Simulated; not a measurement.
# FeCu2SnSe4: parallel and opposed starts

A self-consistent run ends on one state, which hangs on the start. Several orders of FeCu2SnSe4 are therefore started and their energies compared.

Calculated with an electronic-structure code; PBEsol with U = 7.8 eV on Cu d and U = 5.85 eV on Fe d; plane-wave spin-polarised DFT, collinear, default PAW files, self-consistent single point.

Report form: the programs' logs are mostly left out.

In doubt: couplings from runs with rigid moments are approximate, which bears on exchange couplings and what follows from them.

### Step 1. Set-up

It takes space group I-42m (No. 121, tetragonal). Conventional cell: a = 5.768 Å, b = 5.768 Å, c = 11.329 Å, α = 90.00°, β = 90.00°, γ = 90.00°. Nearest to Fe lie 4 Se at 2.41 Å. Cu has 4 Se at 2.43 Å nearest. Sn has 4 Se at 2.67 Å nearest. Se has 1 Fe at 2.41 Å and 2 Cu at 2.43 Å and 1 Sn at 2.67 Å nearest. Farther neighbours and most contacts between anions are not listed.

### Step 2. Start 1: ferro +++

The first start has every moment pointing the same way.

Contents of input.yaml:

```yaml
crystal:
  lattice:
    - [-2.883933, 2.883933, 5.664633]
    - [2.883933, -2.883933, 5.664633]
    - [2.883933, 2.883933, -5.664633]
  atoms:
    - { symbol: Fe, position: [0.0, 0.0, 0.0], spin: 4.0 }
    - { symbol: Cu, position: [0.75, 0.25, 0.5], spin: 1.0 }
    - { symbol: Cu, position: [0.25, 0.75, 0.5], spin: 1.0 }
    - { symbol: Sn, position: [0.5, 0.5, 0.0] }
    - { symbol: Se, position: [0.364008, 0.903582, 0.0] }
    - { symbol: Se, position: [0.635992, 0.635992, 0.539574] }
    - { symbol: Se, position: [0.096418, 0.096418, 0.460426] }
    - { symbol: Se, position: [0.903582, 0.364008, 0.0] }
magnetization:
  spin_polarized: true
kpoints:
  mp_grid: { grid: [8, 8, 8] }
hamiltonian:
  xc: pbesol
  hubbard:
    sites:
      - { species: Cu, l: d, u_eff: 7.8 }
      - { species: Fe, l: d, u_eff: 5.85 }
    projectors: ortho-atomic
scf:
  occupations: { method: fermi_dirac, width: 0.02 }
checkpoint:
  write: ground.run
  compress: false
  write_wavefunctions: false
  write_every: 100000
```

The run is started by

```
$ dft run input.yaml --threads 4 --pin off --max-ram 8192MiB --backend cpu --events-out ev --progress --plain --runs-dir out
```

The job ended after 4.8 min (4 threads of Intel Xeon Platinum 8259CL at 2.50GHz (Skylake/Cascade Lake), shared host; peak memory 7 GiB).

Site moment by atom:

| atom | site moment (μB) |
| --- | --- |
| Fe1 | 3.46 |
| Cu2 | 0.02 |
| Cu3 | 0.02 |
| Sn4 | 0.01 |
| Se5 | 0.02 |
| Se6 | 0.02 |
| Se7 | 0.02 |
| Se8 | 0.02 |

The run ends ferromagnetic, with moments up to 3.46 μB; some typed moments fell under 0.15 μB.

### Step 3. Start 2: ferri +−−

Now an order with opposed moments, at the same cutoff and smearing.

The shells start from the occupation matrices of the lowest run so far, in the hope that the orders share one orbital state.

Contents of input.yaml:

```yaml
crystal:
  lattice:
    - [-2.883933, 2.883933, 5.664633]
    - [2.883933, -2.883933, 5.664633]
    - [2.883933, 2.883933, -5.664633]
  atoms:
    - { symbol: Fe, position: [0.0, 0.0, 0.0], spin: 4.0 }
    - { symbol: Cu, position: [0.75, 0.25, 0.5], spin: -1.0 }
    - { symbol: Cu, position: [0.25, 0.75, 0.5], spin: -1.0 }
    - { symbol: Sn, position: [0.5, 0.5, 0.0] }
    - { symbol: Se, position: [0.364008, 0.903582, 0.0] }
    - { symbol: Se, position: [0.635992, 0.635992, 0.539574] }
    - { symbol: Se, position: [0.096418, 0.096418, 0.460426] }
    - { symbol: Se, position: [0.903582, 0.364008, 0.0] }
magnetization:
  spin_polarized: true
kpoints:
  mp_grid: { grid: [8, 8, 8] }
hamiltonian:
  xc: pbesol
  hubbard:
    occupation_matrices:
      a0_more:
        matrix:
          - [0.9888, 0.0, 0.0, 0.0, 0.0]
          - [0.0, 0.992, 0.0, 0.0, 0.0]
          - [0.0, 0.0, 0.992, 0.0, 0.0]
          - [0.0, 0.0, 0.0, 0.998, 0.0]
          - [0.0, 0.0, 0.0, 0.0, 0.9954]
      a0_less:
        matrix:
          - [0.9656, 0.0, 0.0, 0.0, 0.0]
          - [0.0, 0.1119, 0.0, 0.0, 0.0]
          - [0.0, 0.0, 0.1119, 0.0, 0.0]
          - [0.0, 0.0, 0.0, 0.0485, 0.0]
          - [0.0, 0.0, 0.0, 0.0, 0.1364]
      a1_more:
        matrix:
          - [0.9945, 0.0, 0.0, 0.0, 0.0]
          - [0.0, 0.991, 0.0, 0.0, 0.0]
          - [0.0, 0.0, 0.991, 0.0, 0.0]
          - [0.0, 0.0, 0.0, 0.9905, 0.0034]
          - [0.0, 0.0, 0.0, 0.0034, 0.9893]
      a1_less:
        matrix:
          - [0.994, 0.0, 0.0, 0.0, 0.0]
          - [0.0, 0.99, 0.0, 0.0, 0.0]
          - [0.0, 0.0, 0.99, 0.0, 0.0]
          - [0.0, 0.0, 0.0, 0.9905, 0.0033]
          - [0.0, 0.0, 0.0, 0.0033, 0.9869]
      a2_more:
        matrix:
          - [0.9945, 0.0, 0.0, 0.0, 0.0]
          - [0.0, 0.991, 0.0, 0.0, 0.0]
          - [0.0, 0.0, 0.991, 0.0, 0.0]
          - [0.0, 0.0, 0.0, 0.9905, -0.0034]
          - [0.0, 0.0, 0.0, -0.0034, 0.9893]
      a2_less:
        matrix:
          - [0.994, 0.0, 0.0, 0.0, 0.0]
          - [0.0, 0.99, 0.0, 0.0, 0.0]
          - [0.0, 0.0, 0.99, 0.0, 0.0]
          - [0.0, 0.0, 0.0, 0.9905, -0.0033]
          - [0.0, 0.0, 0.0, -0.0033, 0.9869]
    sites:
      - { site: 0, l: d, u_eff: 5.85, starting_ns: [{ spin: up, occupation_matrix: a0_more }, { spin: down, occupation_matrix: a0_less }] }
      - { site: 1, l: d, u_eff: 7.8, starting_ns: [{ spin: up, occupation_matrix: a1_less }, { spin: down, occupation_matrix: a1_more }] }
      - { site: 2, l: d, u_eff: 7.8, starting_ns: [{ spin: up, occupation_matrix: a2_less }, { spin: down, occupation_matrix: a2_more }] }
    projectors: ortho-atomic
scf:
  occupations: { method: fermi_dirac, width: 0.02 }
  lower_state_search: "off"
checkpoint:
  write: ground.run
  compress: false
  write_wavefunctions: false
  write_every: 100000
```

The job ended after 81 s (4 threads; peak memory 1.8 GiB).

Site moment by atom:

| atom | site moment (μB) |
| --- | --- |
| Fe1 | 3.46 |
| Cu2 | 0.02 |
| Cu3 | 0.02 |
| Sn4 | 0.01 |
| Se5 | 0.02 |
| Se6 | 0.02 |
| Se7 | 0.02 |
| Se8 | 0.02 |

The run ends ferromagnetic, with moments up to 3.46 μB; some typed moments fell under 0.15 μB.

### Step 4. Run 3 (antiferro q=(0,0,1/2) +−+−−+)

Wavevectors q are in fractions of the reciprocal vectors of the first cell as typed.

To compare like with like, the orbital state of the lowest run so far is carried over.

The cell is doubled to 16 atoms to hold this order.

input.yaml, as its differences from that of step 3:

```diff
@@ -4,12 +4,20 @@
     - [2.883933, -2.883933, 5.664633]
-    - [2.883933, 2.883933, -5.664633]
+    - [5.767866, 5.767866, -11.329266]
   atoms:
     - { symbol: Fe, position: [0.0, 0.0, 0.0], spin: 4.0 }
-    - { symbol: Cu, position: [0.75, 0.25, 0.5], spin: -1.0 }
-    - { symbol: Cu, position: [0.25, 0.75, 0.5], spin: -1.0 }
+    - { symbol: Fe, position: [0.0, 0.0, 0.5], spin: -4.0 }
+    - { symbol: Cu, position: [0.75, 0.25, 0.25], spin: 1.0 }
+    - { symbol: Cu, position: [0.75, 0.25, 0.75], spin: -1.0 }
+    - { symbol: Cu, position: [0.25, 0.75, 0.25], spin: -1.0 }
+    - { symbol: Cu, position: [0.25, 0.75, 0.75], spin: 1.0 }
     - { symbol: Sn, position: [0.5, 0.5, 0.0] }
+    - { symbol: Sn, position: [0.5, 0.5, 0.5] }
     - { symbol: Se, position: [0.364008, 0.903582, 0.0] }
-    - { symbol: Se, position: [0.635992, 0.635992, 0.539574] }
-    - { symbol: Se, position: [0.096418, 0.096418, 0.460426] }
+    - { symbol: Se, position: [0.364008, 0.903582, 0.5] }
+    - { symbol: Se, position: [0.635992, 0.635992, 0.269787] }
+    - { symbol: Se, position: [0.635992, 0.635992, 0.769787] }
+    - { symbol: Se, position: [0.096418, 0.096418, 0.230213] }
+    - { symbol: Se, position: [0.096418, 0.096418, 0.730213] }
     - { symbol: Se, position: [0.903582, 0.364008, 0.0] }
+    - { symbol: Se, position: [0.903582, 0.364008, 0.5] }
 magnetization:
@@ -17,3 +25,3 @@
 kpoints:
-  mp_grid: { grid: [8, 8, 8] }
+  mp_grid: { grid: [8, 8, 4] }
 hamiltonian:
@@ -66,4 +74,7 @@
       - { site: 0, l: d, u_eff: 5.85, starting_ns: [{ spin: up, occupation_matrix: a0_more }, { spin: down, occupation_matrix: a0_less }] }
-      - { site: 1, l: d, u_eff: 7.8, starting_ns: [{ spin: up, occupation_matrix: a1_less }, { spin: down, occupation_matrix: a1_more }] }
-      - { site: 2, l: d, u_eff: 7.8, starting_ns: [{ spin: up, occupation_matrix: a2_less }, { spin: down, occupation_matrix: a2_more }] }
+      - { site: 1, l: d, u_eff: 5.85, starting_ns: [{ spin: up, occupation_matrix: a0_less }, { spin: down, occupation_matrix: a0_more }] }
+      - { site: 2, l: d, u_eff: 7.8, starting_ns: [{ spin: up, occupation_matrix: a1_more }, { spin: down, occupation_matrix: a1_less }] }
+      - { site: 3, l: d, u_eff: 7.8, starting_ns: [{ spin: up, occupation_matrix: a1_less }, { spin: down, occupation_matrix: a1_more }] }
+      - { site: 4, l: d, u_eff: 7.8, starting_ns: [{ spin: up, occupation_matrix: a2_less }, { spin: down, occupation_matrix: a2_more }] }
+      - { site: 5, l: d, u_eff: 7.8, starting_ns: [{ spin: up, occupation_matrix: a2_more }, { spin: down, occupation_matrix: a2_less }] }
     projectors: ortho-atomic
```

Run time: 5 min. Hardware: 4 threads; peak memory 6.5 GiB.

Residual by cycle:

cycle, log10 residual and a bar from the least value:
```
        1        2.0 ##############################
        2        0.8 ##########################
        3        0.4 #########################
        5       -1.0 ####################
        6       -1.0 ####################
        7       -1.9 #################
        8       -0.9 #####################
        9       -2.7 ###############
       10       -3.5 ############
       12       -5.3 ######
       13       -6.0 ####
       14       -7.2
```

The run was cut off at its time limit.

After 14 cycles the residual stands at 6.1e-8.

### Step 5. Start 4: antiferro q=(0,1/2,0) +−+−−+

To compare like with like, the orbital state of the lowest run so far is carried over.

The cell is doubled to 16 atoms to hold this order.

input.yaml, the sections that differ from step 4:

```yaml
crystal:
  lattice:
    - [-2.883933, 2.883933, 5.664633]
    - [5.767866, -5.767866, 11.329266]
    - [2.883933, 2.883933, -5.664633]
  atoms:
    - { symbol: Fe, position: [0.0, 0.0, 0.0], spin: 4.0 }
    - { symbol: Fe, position: [0.0, 0.5, 0.0], spin: -4.0 }
    - { symbol: Cu, position: [0.75, 0.125, 0.5], spin: 1.0 }
    - { symbol: Cu, position: [0.75, 0.625, 0.5], spin: -1.0 }
    - { symbol: Cu, position: [0.25, 0.375, 0.5], spin: -1.0 }
    - { symbol: Cu, position: [0.25, 0.875, 0.5], spin: 1.0 }
    - { symbol: Sn, position: [0.5, 0.25, 0.0] }
    - { symbol: Sn, position: [0.5, 0.75, 0.0] }
    - { symbol: Se, position: [0.364008, 0.451791, 0.0] }
    - { symbol: Se, position: [0.364008, 0.951791, 0.0] }
    - { symbol: Se, position: [0.635992, 0.317996, 0.539574] }
    - { symbol: Se, position: [0.635992, 0.817996, 0.539574] }
    - { symbol: Se, position: [0.096418, 0.048209, 0.460426] }
    - { symbol: Se, position: [0.096418, 0.548209, 0.460426] }
    - { symbol: Se, position: [0.903582, 0.182004, 0.0] }
    - { symbol: Se, position: [0.903582, 0.682004, 0.0] }
kpoints:
  mp_grid: { grid: [8, 4, 8] }
# magnetization, hamiltonian, scf, checkpoint: as in step 4
```

Elapsed: 5 min, on 4 threads; peak memory 6.5 GiB.

Residual by cycle:

cycle, log10 residual and a bar from the least value:
```
        1        2.0 ##############################
        2        1.1 ###########################
        4        0.4 #########################
        5       -1.0 #####################
        6       -0.9 #####################
        8       -2.7 ###############
        9       -3.2 ##############
       11       -4.3 ##########
       12       -4.6 #########
       13       -5.4 ######
       15       -7.2 #
       16       -7.4
```

The run was cut off at its time limit.

After 16 cycles the residual stands at 3.7e-8.

### Step 6. Run 5 (ferro +++)

The density is converged from the given moments; the state reached depends on that start.

The same order again, its shells started from the orbital state of the lowest run.

Contents of input.yaml:

```yaml
crystal:
  lattice:
    - [-2.883933, 2.883933, 5.664633]
    - [2.883933, -2.883933, 5.664633]
    - [2.883933, 2.883933, -5.664633]
  atoms:
    - { symbol: Fe, position: [0.0, 0.0, 0.0], spin: 4.0 }
    - { symbol: Cu, position: [0.75, 0.25, 0.5], spin: 1.0 }
    - { symbol: Cu, position: [0.25, 0.75, 0.5], spin: 1.0 }
    - { symbol: Sn, position: [0.5, 0.5, 0.0] }
    - { symbol: Se, position: [0.364008, 0.903582, 0.0] }
    - { symbol: Se, position: [0.635992, 0.635992, 0.539574] }
    - { symbol: Se, position: [0.096418, 0.096418, 0.460426] }
    - { symbol: Se, position: [0.903582, 0.364008, 0.0] }
magnetization:
  spin_polarized: true
kpoints:
  mp_grid: { grid: [8, 8, 8] }
hamiltonian:
  xc: pbesol
  hubbard:
    occupation_matrices:
      a0_more:
        matrix:
          - [0.9888, 0.0, 0.0, 0.0, 0.0]
          - [0.0, 0.992, 0.0, 0.0, 0.0]
          - [0.0, 0.0, 0.992, 0.0, 0.0]
          - [0.0, 0.0, 0.0, 0.998, 0.0]
          - [0.0, 0.0, 0.0, 0.0, 0.9954]
      a0_less:
        matrix:
          - [0.9656, 0.0, 0.0, 0.0, 0.0]
          - [0.0, 0.1119, 0.0, 0.0, 0.0]
          - [0.0, 0.0, 0.1119, 0.0, 0.0]
          - [0.0, 0.0, 0.0, 0.0485, 0.0]
          - [0.0, 0.0, 0.0, 0.0, 0.1364]
      a1_more:
        matrix:
          - [0.9945, 0.0, 0.0, 0.0, 0.0]
          - [0.0, 0.991, 0.0, 0.0, 0.0]
          - [0.0, 0.0, 0.991, 0.0, 0.0]
          - [0.0, 0.0, 0.0, 0.9905, 0.0034]
          - [0.0, 0.0, 0.0, 0.0034, 0.9893]
      a1_less:
        matrix:
          - [0.994, 0.0, 0.0, 0.0, 0.0]
          - [0.0, 0.99, 0.0, 0.0, 0.0]
          - [0.0, 0.0, 0.99, 0.0, 0.0]
          - [0.0, 0.0, 0.0, 0.9905, 0.0033]
          - [0.0, 0.0, 0.0, 0.0033, 0.9869]
      a2_more:
        matrix:
          - [0.9945, 0.0, 0.0, 0.0, 0.0]
          - [0.0, 0.991, 0.0, 0.0, 0.0]
          - [0.0, 0.0, 0.991, 0.0, 0.0]
          - [0.0, 0.0, 0.0, 0.9905, -0.0034]
          - [0.0, 0.0, 0.0, -0.0034, 0.9893]
      a2_less:
        matrix:
          - [0.994, 0.0, 0.0, 0.0, 0.0]
          - [0.0, 0.99, 0.0, 0.0, 0.0]
          - [0.0, 0.0, 0.99, 0.0, 0.0]
          - [0.0, 0.0, 0.0, 0.9905, -0.0033]
          - [0.0, 0.0, 0.0, -0.0033, 0.9869]
    sites:
      - { site: 0, l: d, u_eff: 5.85, starting_ns: [{ spin: up, occupation_matrix: a0_more }, { spin: down, occupation_matrix: a0_less }] }
      - { site: 1, l: d, u_eff: 7.8, starting_ns: [{ spin: up, occupation_matrix: a1_more }, { spin: down, occupation_matrix: a1_less }] }
      - { site: 2, l: d, u_eff: 7.8, starting_ns: [{ spin: up, occupation_matrix: a2_more }, { spin: down, occupation_matrix: a2_less }] }
    projectors: ortho-atomic
scf:
  occupations: { method: fermi_dirac, width: 0.02 }
  lower_state_search: "off"
checkpoint:
  write: ground.run
  compress: false
  write_wavefunctions: false
  write_every: 100000
```

It took 85 s on 4 threads; peak memory 1.8 GiB; 5.4 min of CPU time.

The run ends ferromagnetic, with moments up to 3.46 μB; some typed moments fell under 0.15 μB.

It ends on the same state as the earlier run of this order.

### Step 7. Ranking

Lowest of the starts tried; no proof of the ground state; magnetic atoms are those with over 0.25 μB in the lowest state with moments; «order kept» is no where a typed moment turned over or fell under 0.15 μB. Ranking, by row:

| typed order | final state | order kept | energy over the lowest (meV an atom) | energy (meV a magnetic atom) | largest moment (μB) | net moment (μB a cell) | atoms |
| --- | --- | --- | --- | --- | --- | --- | --- |
| ferri +-- | ferromagnetic | no | 0 | 0 | 3.459 | 3.995 | 8 |
| ferro +++ | ferromagnetic | no | 0 | 0 | 3.459 | 3.995 | 8 |

### Step 8. What came out

| Property | Result |
| --- | --- |
| lowest of the finished runs | ferromagnetic (typed ferri +−−) |
| largest site moment in that state | 3.46 μB |
| net moment a cell in that state | 4 μB |

Of the runs that finished, the ferromagnetic state from the start «ferri +−−» lies lowest, with moments up to 3.46 μB. A coupling run on the lowest state with moments reads a negative rotation (-9.2 meV a cell at q = (0.00, -0.50, 0.00) of its cell, a point of a coarse mesh), so another order, collinear or not, may lie lower; for orders in the ranking the self-consistent energies outweigh this reading. Not in the ranking, since the run did not finish: «antiferro q=(0,0,1/2) +−+−−+» and «antiferro q=(0,1/2,0) +−+−−+». When it was cut, «antiferro q=(0,0,1/2) +−+−−+» had a Harris–Foulkes energy 0.72 meV an atom below the lowest ranked state, so the ranking may miss the ground state. When it was cut, «antiferro q=(0,1/2,0) +−+−−+» had a Harris–Foulkes energy 1.0 meV an atom below the lowest ranked state, so the ranking may miss the ground state.

To bear in mind: Only 1 distinct end states were reached, which is no proof of the ground state: further patterns and wavevectors are not in the ranking. The cell is a computed entry of a database, at its computed volume; whether it is the phase that this substance takes at low temperature was not checked, so the results belong to this structure alone. The program's own search for lower states was off in the run that this rests on.

[Logs and program files are shortened in this print: banners, set-up blocks, solver, clock and traceback lines can be left out without a mark of their own.]

[Logs are printed without paths, hosts, clocks, repeated set-up lines and the standing remarks that a program may print on its own settings, such as how far it seeks lower states.]

[Hosts, paths, dates, database ids (printed as entryN), source tags and the programs' standing remarks are cut or masked in the printed files.]

[Where a cell is said to come from a database of computed structures, the database is the Materials Project.]
